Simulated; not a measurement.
# Pulling apart: apex to apex contact, between Pd (111) faces with pyramids, part 5 of 7

When does the contact break, and what does it conduct before?

The experiment to be reproduced. The histogram of clean palladium break junctions peaks at about 1.8 G0 for a one-atom contact (Csonka et al., Phys. Rev. Lett. (2004), arXiv:cond-mat/0404538).

DFT PBE, plane waves, PAW; relaxation of a junction, electrodes held but for their tips (the session's first sound run).

So far, conductance of the junction (G₀): step 3 (the open system, displacement 0 Å) 2.15; step 5 (displacement 0.3 Å) 2.04; step 7 (displacement 0.6 Å) 1.51; step 9 (displacement 0.9 Å) 0.724.

### 10. Relaxation of the scattering region, displacement 1.2 Å

This step: DFT PBE, plane waves, PAW; relaxation of a junction, electrodes held but for their tips.

The electrodes are moved to a displacement of 1.2 Å, starting from the last relaxed geometry, with the added length put in thirds behind each tip atom and into one gap between the tips; the free atoms then relax.

The cell differs from the one that the last finished run ended in (c 23.562 → 23.862 Å).

Contents of input.yaml:

```yaml
crystal:
  lattice:
    - [8.3580021536, 0.0, 0.0]
    - [4.1790010768, 7.2382421899, 0.0]
    - [0.0, 0.0, 23.8617747831]
  atoms:
    - { symbol: Pd, position: [0.722222222, 0.722222222, 0.0] }
    - { symbol: Pd, position: [0.722222222, 0.055555556, 0.0] }
    - { symbol: Pd, position: [0.722222222, 0.388888889, 0.0] }
    - { symbol: Pd, position: [0.055555556, 0.722222222, 0.0] }
    - { symbol: Pd, position: [0.055555556, 0.055555556, 0.0] }
    - { symbol: Pd, position: [0.055555556, 0.388888889, 0.0] }
    - { symbol: Pd, position: [0.388888889, 0.722222222, 0.0] }
    - { symbol: Pd, position: [0.388888889, 0.055555556, 0.0] }
    - { symbol: Pd, position: [0.388888889, 0.388888889, 0.0] }
    - { symbol: Pd, position: [0.833333333, 0.833333333, 0.095330716] }
    - { symbol: Pd, position: [0.833333333, 0.166666667, 0.095330716] }
    - { symbol: Pd, position: [0.833333333, 0.5, 0.095330716] }
    - { symbol: Pd, position: [0.166666667, 0.833333333, 0.095330716] }
    - { symbol: Pd, position: [0.166666667, 0.166666667, 0.095330716] }
    - { symbol: Pd, position: [0.166666667, 0.5, 0.095330716] }
    - { symbol: Pd, position: [0.5, 0.833333333, 0.095330716] }
    - { symbol: Pd, position: [0.5, 0.166666667, 0.095330716] }
    - { symbol: Pd, position: [0.5, 0.5, 0.095330716] }
    - { symbol: Pd, position: [0.944444444, 0.944444444, 0.190661431] }
    - { symbol: Pd, position: [0.944444444, 0.277777778, 0.190661431] }
    - { symbol: Pd, position: [0.944444444, 0.611111111, 0.190661431] }
    - { symbol: Pd, position: [0.277777778, 0.944444444, 0.190661431] }
    - { symbol: Pd, position: [0.277777778, 0.277777778, 0.190661431] }
    - { symbol: Pd, position: [0.277777778, 0.611111111, 0.190661431] }
    - { symbol: Pd, position: [0.611111111, 0.944444444, 0.190661431] }
    - { symbol: Pd, position: [0.611111111, 0.277777778, 0.190661431] }
    - { symbol: Pd, position: [0.611111111, 0.611111111, 0.190661431] }
    - { symbol: Pd, position: [0.388922937, 0.388922937, 0.28108466] }
    - { symbol: Pd, position: [0.722154125, 0.388922937, 0.28108466] }
    - { symbol: Pd, position: [0.388922937, 0.722154125, 0.28108466] }
    - { symbol: Pd, position: [0.5, 0.5, 0.372118997] }
    - { symbol: Pd, position: [0.5, 0.5, 0.532550287] }
    - { symbol: Pd, position: [0.611077063, 0.611077063, 0.623584625] }
    - { symbol: Pd, position: [0.277845875, 0.611077063, 0.623584625] }
    - { symbol: Pd, position: [0.611077063, 0.277845875, 0.623584625] }
    - { symbol: Pd, position: [0.388888889, 0.388888889, 0.714007854] }
    - { symbol: Pd, position: [0.388888889, 0.722222222, 0.714007854] }
    - { symbol: Pd, position: [0.388888889, 0.055555556, 0.714007854] }
    - { symbol: Pd, position: [0.722222222, 0.388888889, 0.714007854] }
    - { symbol: Pd, position: [0.722222222, 0.722222222, 0.714007854] }
    - { symbol: Pd, position: [0.722222222, 0.055555556, 0.714007854] }
    - { symbol: Pd, position: [0.055555556, 0.388888889, 0.714007854] }
    - { symbol: Pd, position: [0.055555556, 0.722222222, 0.714007854] }
    - { symbol: Pd, position: [0.055555556, 0.055555556, 0.714007854] }
    - { symbol: Pd, position: [0.5, 0.5, 0.809338569] }
    - { symbol: Pd, position: [0.5, 0.833333333, 0.809338569] }
    - { symbol: Pd, position: [0.5, 0.166666667, 0.809338569] }
    - { symbol: Pd, position: [0.833333333, 0.5, 0.809338569] }
    - { symbol: Pd, position: [0.833333333, 0.833333333, 0.809338569] }
    - { symbol: Pd, position: [0.833333333, 0.166666667, 0.809338569] }
    - { symbol: Pd, position: [0.166666667, 0.5, 0.809338569] }
    - { symbol: Pd, position: [0.166666667, 0.833333333, 0.809338569] }
    - { symbol: Pd, position: [0.166666667, 0.166666667, 0.809338569] }
    - { symbol: Pd, position: [0.611111111, 0.611111111, 0.904669284] }
    - { symbol: Pd, position: [0.611111111, 0.944444444, 0.904669284] }
    - { symbol: Pd, position: [0.611111111, 0.277777778, 0.904669284] }
    - { symbol: Pd, position: [0.944444444, 0.611111111, 0.904669284] }
    - { symbol: Pd, position: [0.944444444, 0.944444444, 0.904669284] }
    - { symbol: Pd, position: [0.944444444, 0.277777778, 0.904669284] }
    - { symbol: Pd, position: [0.277777778, 0.611111111, 0.904669284] }
    - { symbol: Pd, position: [0.277777778, 0.944444444, 0.904669284] }
    - { symbol: Pd, position: [0.277777778, 0.277777778, 0.904669284] }
kpoints:
  mp_grid: { grid: [2, 2, 1] }
scf:
  occupations: { method: fermi_dirac, width: 0.1 }
hamiltonian:
  xc: pbe
relax:
  constraints:
    - { sites: [0, 1, 2, 3, 4, 5, 6, 7, 8, 9, 10, 11, 12, 13, 14, 15, 16, 17, 18, 19, 20, 21, 22, 23, 24, 25, 26, 35, 36, 37, 38, 39, 40, 41, 42, 43, 44, 45, 46, 47, 48, 49, 50, 51, 52, 53, 54, 55, 56, 57, 58, 59, 60, 61] }
  f_tol: 0.05
  max_steps: 45
```

Launch:

```bash
dft run input.yaml --threads 16 --pin off --max-ram 61440MiB --backend cuda --events-out ev --progress --plain --runs-dir out --max-vram 78GiB
```

Numbers of over 12 decimals in the logs are rounded to 6 here.

What it wrote:

```text
[...]
Crystal: 62 atoms, lattice volume = 1443.572 Å³
Basis set: ecut = 420 eV, 28171 PW (Γ), exchange–correlation on 120×120×320 points (8 copies of the dense FFT grid, shifted against one another)
Bands: 670, of which v1, the nominal top of the filled ones, is band 558 counted from 1 (557 counted from 0)
Symmetry: 12 space group operations
[...]
k-points: 2 of 4
[...]
- { symbol: Pd, position: [0.388889, 0.722222, 3.3870966839957916e-10] }
    - { symbol: Pd, position: [0.388889, 0.055556, 3.3870966839957916e-10] }
    - { symbol: Pd, position: [0.388889, 0.388889, 3.3870966839957916e-10] }
    - { symbol: Pd, position: [0.833333, 0.833333, 0.095331] }
    - { symbol: Pd, position: [0.833333333, 0.166667, 0.095331] }
[...]
- { symbol: Pd, position: [0.944444, 0.277778, 0.904669] }
    - { symbol: Pd, position: [0.277778, 0.611111, 0.904669] }
    - { symbol: Pd, position: [0.277778, 0.944444, 0.904669] }
    - { symbol: Pd, position: [0.277777778, 0.277778, 0.904669] }
[key lines of the parts left out:]
SCF converged after 4 iterations
```

It took 3.8 s on 1 × NVIDIA GB200 with 16 threads of Arm Neoverse V2, shared host; peak memory 1.5 GiB.

The largest force component on a free atom ends at 0.013 eV/Å, under the limit of 0.05. The apex atoms end 4.09 Å apart.

### 11. Transmission between the leads, displacement 1.2 Å

This step: DFT PBE, plane waves, PAW; transmission of a junction between electrodes.

The transmission is computed for this geometry in the same way.

Contents of input.yaml:

```yaml
crystal:
  lattice:
    - [8.3580021536, 0.0, 0.0]
    - [4.1790010768, 7.2382421899, 0.0]
    - [0.0, 0.0, 23.8617747831]
  atoms:
    - { symbol: Pd, position: [0.722222222, 0.722222222, 3.0e-10] }
    - { symbol: Pd, position: [0.722222222, 0.055555556, 3.0e-10] }
    - { symbol: Pd, position: [0.722222222, 0.388888889, 3.0e-10] }
    - { symbol: Pd, position: [0.055555556, 0.722222222, 3.0e-10] }
    - { symbol: Pd, position: [0.0555555557, 0.0555555557, 3.0e-10] }
    - { symbol: Pd, position: [0.0555555557, 0.3888888887, 3.0e-10] }
    - { symbol: Pd, position: [0.388888889, 0.722222222, 3.0e-10] }
    - { symbol: Pd, position: [0.3888888887, 0.0555555557, 3.0e-10] }
    - { symbol: Pd, position: [0.388888889, 0.388888889, 3.0e-10] }
    - { symbol: Pd, position: [0.8333333333, 0.8333333333, 0.0953307158] }
    - { symbol: Pd, position: [0.833333333, 0.166666667, 0.0953307158] }
    - { symbol: Pd, position: [0.833333333, 0.5, 0.0953307158] }
    - { symbol: Pd, position: [0.166666667, 0.833333333, 0.0953307158] }
    - { symbol: Pd, position: [0.1666666667, 0.1666666667, 0.0953307158] }
    - { symbol: Pd, position: [0.166666667, 0.5, 0.0953307158] }
    - { symbol: Pd, position: [0.5, 0.833333333, 0.0953307158] }
    - { symbol: Pd, position: [0.5, 0.166666667, 0.0953307158] }
    - { symbol: Pd, position: [0.5, 0.5, 0.0953307158] }
    - { symbol: Pd, position: [0.9444444443, 0.9444444443, 0.1906614308] }
    - { symbol: Pd, position: [0.944444444, 0.277777778, 0.1906614308] }
    - { symbol: Pd, position: [0.9444444443, 0.6111111113, 0.1906614308] }
    - { symbol: Pd, position: [0.277777778, 0.944444444, 0.1906614308] }
    - { symbol: Pd, position: [0.277777778, 0.277777778, 0.1906614308] }
    - { symbol: Pd, position: [0.277777778, 0.611111111, 0.1906614308] }
    - { symbol: Pd, position: [0.6111111113, 0.9444444443, 0.1906614308] }
    - { symbol: Pd, position: [0.611111111, 0.277777778, 0.1906614308] }
    - { symbol: Pd, position: [0.611111111, 0.611111111, 0.1906614308] }
    - { symbol: Pd, position: [0.3884576259, 0.3884576259, 0.2808096396] }
    - { symbol: Pd, position: [0.7230847482, 0.3884576259, 0.2808096396] }
    - { symbol: Pd, position: [0.3884576259, 0.7230847482, 0.2808096396] }
    - { symbol: Pd, position: [0.5, 0.5, 0.3666909843] }
    - { symbol: Pd, position: [0.5, 0.5, 0.5379783004] }
    - { symbol: Pd, position: [0.6115423741, 0.6115423741, 0.6238596451] }
    - { symbol: Pd, position: [0.2769152518, 0.6115423741, 0.6238596451] }
    - { symbol: Pd, position: [0.6115423741, 0.2769152518, 0.6238596451] }
    - { symbol: Pd, position: [0.388888889, 0.388888889, 0.7140078538] }
    - { symbol: Pd, position: [0.388888889, 0.722222222, 0.7140078538] }
    - { symbol: Pd, position: [0.3888888887, 0.0555555557, 0.7140078538] }
    - { symbol: Pd, position: [0.722222222, 0.388888889, 0.7140078538] }
    - { symbol: Pd, position: [0.722222222, 0.722222222, 0.7140078538] }
    - { symbol: Pd, position: [0.722222222, 0.055555556, 0.7140078538] }
    - { symbol: Pd, position: [0.0555555557, 0.3888888887, 0.7140078538] }
    - { symbol: Pd, position: [0.055555556, 0.722222222, 0.7140078538] }
    - { symbol: Pd, position: [0.0555555557, 0.0555555557, 0.7140078538] }
    - { symbol: Pd, position: [0.5, 0.5, 0.8093385688] }
    - { symbol: Pd, position: [0.5, 0.833333333, 0.8093385688] }
    - { symbol: Pd, position: [0.5, 0.166666667, 0.8093385688] }
    - { symbol: Pd, position: [0.833333333, 0.5, 0.8093385688] }
    - { symbol: Pd, position: [0.8333333333, 0.8333333333, 0.8093385688] }
    - { symbol: Pd, position: [0.833333333, 0.166666667, 0.8093385688] }
    - { symbol: Pd, position: [0.166666667, 0.5, 0.8093385688] }
    - { symbol: Pd, position: [0.166666667, 0.833333333, 0.8093385688] }
    - { symbol: Pd, position: [0.1666666667, 0.1666666667, 0.8093385688] }
    - { symbol: Pd, position: [0.611111111, 0.611111111, 0.9046692843] }
    - { symbol: Pd, position: [0.6111111113, 0.9444444443, 0.9046692843] }
    - { symbol: Pd, position: [0.611111111, 0.277777778, 0.9046692843] }
    - { symbol: Pd, position: [0.9444444443, 0.6111111113, 0.9046692843] }
    - { symbol: Pd, position: [0.9444444443, 0.9444444443, 0.9046692843] }
    - { symbol: Pd, position: [0.944444444, 0.277777778, 0.9046692843] }
    - { symbol: Pd, position: [0.277777778, 0.611111111, 0.9046692843] }
    - { symbol: Pd, position: [0.277777778, 0.944444444, 0.9046692843] }
    - { symbol: Pd, position: [0.277777778, 0.277777778, 0.9046692843] }
kpoints:
  mp_grid: { grid: [4, 4, 1] }
scf:
  occupations: { method: fermi_dirac, width: 0.1 }
hamiltonian:
  xc: pbe
output:
  transmission:
    leads: [[53, 0]]
    e_range: [-0.42, 0.42]
    de: 0.035
    kmesh: [4, 4]
  write_potential: true
  write_density: true
  volumetric_format: npy
```

What it wrote:

```text
[...]
Crystal: 62 atoms, lattice volume = 1443.572 Å³
Basis set: ecut = 420 eV, 28171 PW (Γ)
Bands: 670, of which v1, the nominal top of the filled ones, is band 558 counted from 1 (557 counted from 0)
Symmetry: 12 space group operations
[...]
k-points: 4 of 16
[...]
transmission: 156 of 156 steps passed
[...]
SCF converged after 14 iterations
[...]
--- Transmission ---
  basis      : 517 plane waves across, 39 finite elements along
  points     : 4, standing for a mesh of 4 x 4
  on the GPU : 4 of these points
[...]
filled         : 45.4 meV over the level at which it is neutral
    channels       : 1.056250e1 a spin
[...]
junction   : crystal 0 to crystal 0, -0.44 to 21.15 Å
    transmission   : 3.541002e-1 a spin
[...]
resistance     : 2.2428e-2 Ω µm² beyond half of each lead's own
```

Run time: 1.7 min. Hardware: 1 × NVIDIA GB200 with 16 threads; peak memory 6.5 GiB; 17 min of CPU time.

Table of transmission, one spin by energy, zero at the Fermi level:

```csv
energy (eV),"transmission, one spin"
-0.420,0.101
-0.385,0.116
-0.350,0.134
-0.315,0.160
-0.280,0.211
-0.245,0.213
-0.210,0.286
-0.175,0.238
-0.140,0.256
-0.105,0.260
-0.070,0.314
-0.035,0.342
0.000,0.354
0.035,0.325
0.070,0.332
0.105,0.354
0.140,0.355
0.175,0.346
0.210,0.345
0.245,0.344
0.280,0.345
0.315,0.343
0.350,0.339
0.385,0.335
0.420,0.328
```

The conductance is 0.338 G₀. The conductance is 0.47 times that of the last run that gave one. The lead's Hamiltonian steps by 59.1 meV, which the program calls too much for a lead. The largest term of the program's error estimate is 120 %, from band edges of the leads and from resonances.

### 12. Relaxing the junction, displacement 1.5 Å

This step: DFT PBE, plane waves, PAW; relaxation of a junction, electrodes held but for their tips.

The electrodes are moved to a displacement of 1.5 Å, starting from the last relaxed geometry, with the added length put in thirds behind each tip atom and into one gap between the tips; the free atoms then relax.

The cell differs from the one that the last finished run ended in (c 23.862 → 24.162 Å).

Contents of input.yaml:

```yaml
crystal:
  lattice:
    - [8.3580021536, 0.0, 0.0]
    - [4.1790010768, 7.2382421899, 0.0]
    - [0.0, 0.0, 24.1617747831]
  atoms:
    - { symbol: Pd, position: [0.722222222, 0.722222222, 0.0] }
    - { symbol: Pd, position: [0.722222222, 0.055555556, 0.0] }
    - { symbol: Pd, position: [0.722222222, 0.388888889, 0.0] }
    - { symbol: Pd, position: [0.055555556, 0.722222222, 0.0] }
    - { symbol: Pd, position: [0.055555556, 0.055555556, 0.0] }
    - { symbol: Pd, position: [0.055555556, 0.388888889, 0.0] }
    - { symbol: Pd, position: [0.388888889, 0.722222222, 0.0] }
    - { symbol: Pd, position: [0.388888889, 0.055555556, 0.0] }
    - { symbol: Pd, position: [0.388888889, 0.388888889, 0.0] }
    - { symbol: Pd, position: [0.833333333, 0.833333333, 0.09414706] }
    - { symbol: Pd, position: [0.833333333, 0.166666667, 0.09414706] }
    - { symbol: Pd, position: [0.833333333, 0.5, 0.09414706] }
    - { symbol: Pd, position: [0.166666667, 0.833333333, 0.09414706] }
    - { symbol: Pd, position: [0.166666667, 0.166666667, 0.09414706] }
    - { symbol: Pd, position: [0.166666667, 0.5, 0.09414706] }
    - { symbol: Pd, position: [0.5, 0.833333333, 0.09414706] }
    - { symbol: Pd, position: [0.5, 0.166666667, 0.09414706] }
    - { symbol: Pd, position: [0.5, 0.5, 0.09414706] }
    - { symbol: Pd, position: [0.944444444, 0.944444444, 0.18829412] }
    - { symbol: Pd, position: [0.944444444, 0.277777778, 0.18829412] }
    - { symbol: Pd, position: [0.944444444, 0.611111111, 0.18829412] }
    - { symbol: Pd, position: [0.277777778, 0.944444444, 0.18829412] }
    - { symbol: Pd, position: [0.277777778, 0.277777778, 0.18829412] }
    - { symbol: Pd, position: [0.277777778, 0.611111111, 0.18829412] }
    - { symbol: Pd, position: [0.611111111, 0.944444444, 0.18829412] }
    - { symbol: Pd, position: [0.611111111, 0.277777778, 0.18829412] }
    - { symbol: Pd, position: [0.611111111, 0.611111111, 0.18829412] }
    - { symbol: Pd, position: [0.388457626, 0.388457626, 0.277323021] }
    - { symbol: Pd, position: [0.723084748, 0.388457626, 0.277323021] }
    - { symbol: Pd, position: [0.388457626, 0.723084748, 0.277323021] }
    - { symbol: Pd, position: [0.5, 0.5, 0.366276805] }
    - { symbol: Pd, position: [0.5, 0.5, 0.539576135] }
    - { symbol: Pd, position: [0.611542374, 0.611542374, 0.628529919] }
    - { symbol: Pd, position: [0.276915252, 0.611542374, 0.628529919] }
    - { symbol: Pd, position: [0.611542374, 0.276915252, 0.628529919] }
    - { symbol: Pd, position: [0.388888889, 0.388888889, 0.71755882] }
    - { symbol: Pd, position: [0.388888889, 0.722222222, 0.71755882] }
    - { symbol: Pd, position: [0.388888889, 0.055555556, 0.71755882] }
    - { symbol: Pd, position: [0.722222222, 0.388888889, 0.71755882] }
    - { symbol: Pd, position: [0.722222222, 0.722222222, 0.71755882] }
    - { symbol: Pd, position: [0.722222222, 0.055555556, 0.71755882] }
    - { symbol: Pd, position: [0.055555556, 0.388888889, 0.71755882] }
    - { symbol: Pd, position: [0.055555556, 0.722222222, 0.71755882] }
    - { symbol: Pd, position: [0.055555556, 0.055555556, 0.71755882] }
    - { symbol: Pd, position: [0.5, 0.5, 0.81170588] }
    - { symbol: Pd, position: [0.5, 0.833333333, 0.81170588] }
    - { symbol: Pd, position: [0.5, 0.166666667, 0.81170588] }
    - { symbol: Pd, position: [0.833333333, 0.5, 0.81170588] }
    - { symbol: Pd, position: [0.833333333, 0.833333333, 0.81170588] }
    - { symbol: Pd, position: [0.833333333, 0.166666667, 0.81170588] }
    - { symbol: Pd, position: [0.166666667, 0.5, 0.81170588] }
    - { symbol: Pd, position: [0.166666667, 0.833333333, 0.81170588] }
    - { symbol: Pd, position: [0.166666667, 0.166666667, 0.81170588] }
    - { symbol: Pd, position: [0.611111111, 0.611111111, 0.90585294] }
    - { symbol: Pd, position: [0.611111111, 0.944444444, 0.90585294] }
    - { symbol: Pd, position: [0.611111111, 0.277777778, 0.90585294] }
    - { symbol: Pd, position: [0.944444444, 0.611111111, 0.90585294] }
    - { symbol: Pd, position: [0.944444444, 0.944444444, 0.90585294] }
    - { symbol: Pd, position: [0.944444444, 0.277777778, 0.90585294] }
    - { symbol: Pd, position: [0.277777778, 0.611111111, 0.90585294] }
    - { symbol: Pd, position: [0.277777778, 0.944444444, 0.90585294] }
    - { symbol: Pd, position: [0.277777778, 0.277777778, 0.90585294] }
kpoints:
  mp_grid: { grid: [2, 2, 1] }
scf:
  occupations: { method: fermi_dirac, width: 0.1 }
hamiltonian:
  xc: pbe
relax:
  constraints:
    - { sites: [0, 1, 2, 3, 4, 5, 6, 7, 8, 9, 10, 11, 12, 13, 14, 15, 16, 17, 18, 19, 20, 21, 22, 23, 24, 25, 26, 35, 36, 37, 38, 39, 40, 41, 42, 43, 44, 45, 46, 47, 48, 49, 50, 51, 52, 53, 54, 55, 56, 57, 58, 59, 60, 61] }
  f_tol: 0.05
  max_steps: 45
```

What it wrote:

```text
[...]
Crystal: 62 atoms, lattice volume = 1461.721 Å³
Basis set: ecut = 420 eV, 28389 PW (Γ), exchange–correlation on 120×120×324 points (8 copies of the dense FFT grid, shifted against one another)
Bands: 670, of which v1, the nominal top of the filled ones, is band 558 counted from 1 (557 counted from 0)
Symmetry: 12 space group operations
[...]
k-points: 2 of 4
[...]
- { symbol: Pd, position: [0.722222222, 0.388888889, 0.0] }
    - { symbol: Pd, position: [0.055556, 0.722222222, 0.0] }
    - { symbol: Pd, position: [0.055556, 0.055556, 0.0] }
    - { symbol: Pd, position: [0.055556, 0.388889, 0.0] }
    - { symbol: Pd, position: [0.388888889, 0.722222222, 0.0] }
    - { symbol: Pd, position: [0.388889, 0.055556, 0.0] }
[...]
- { symbol: Pd, position: [0.944444, 0.277777778, 0.905853] }
    - { symbol: Pd, position: [0.277778, 0.611111111, 0.905853] }
    - { symbol: Pd, position: [0.277778, 0.944444, 0.905853] }
    - { symbol: Pd, position: [0.277778, 0.277777778, 0.905853] }
[key lines of the parts left out:]
SCF converged after 4 iterations
```

It took 5.8 s on 1 × NVIDIA GB200 with 16 threads; peak memory 1.6 GiB.

The largest force component on a free atom ends at 0.015 eV/Å, under the limit of 0.05. The apex atoms end 4.42 Å apart.

(Continued in part 6 of 7.)

[Logs are printed without paths, hosts, clocks, repeated set-up lines and the standing remarks that a program may print on its own settings, such as how far it seeks lower states.]

[Hosts, paths, dates, database ids (printed as entryN), source tags and the programs' standing remarks are cut or masked in the printed files.]
